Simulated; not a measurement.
# Direct or indirect: BaO (Fm-3m)

```
Ba O
1.0
     0.00000    2.75000    2.75000
     2.75000    0.00000    2.75000
     2.75000    2.75000    0.00000
Ba O
1 1
Direct
  0.00000 0.00000 0.00000
  0.50000 0.50000 0.50000
```

Method: PBE, independent particles, without spin-orbit coupling, line width 0.15 eV (Gaussian). The band structure gives a fundamental gap of 1.97 eV. The spectrum of vertical transitions near the edge:

| E (eV) | Im ε, E ∥ xyz |
| --- | --- |
| 1.50 | 0.00 |
| 1.62 | 0.00 |
| 1.74 | 0.00 |
| 1.86 | 0.00 |
| 1.98 | 0.00 |
| 2.10 | 0.04 |
| 2.22 | 0.19 |
| 2.34 | 0.43 |
| 2.46 | 0.62 |
| 2.58 | 0.71 |
| 2.70 | 0.77 |
| 2.82 | 0.80 |
| 2.94 | 0.82 |
| 3.06 | 0.84 |
| 3.18 | 0.85 |
| 3.30 | 0.86 |
| 3.42 | 0.87 |

(1) Is the gap direct or indirect, and about where do vertical transitions set in?

## Answers

(1) Direct: the band path has its least direct gap at the fundamental one, 1.97 eV, and the curves rise from there. Lines are broadened by 0.15 eV, which spreads the edge.

Wall times of the underlying runs (PBE, BaO, 2 atoms, k-mesh 7×7×7, cutoff 420 eV), all on 4 threads of Intel Xeon Platinum 8488C (Sapphire Rapids), shared host:

| run | dense mesh | wall time |
| --- | --- | --- |
| SCF and bands | – | 0.47 s |
| SCF and optical response | 10×10×10 | 4.3 s |

[Logs are printed without paths, hosts, clocks, repeated set-up lines and the standing remarks that a program may print on its own settings, such as how far it seeks lower states.]
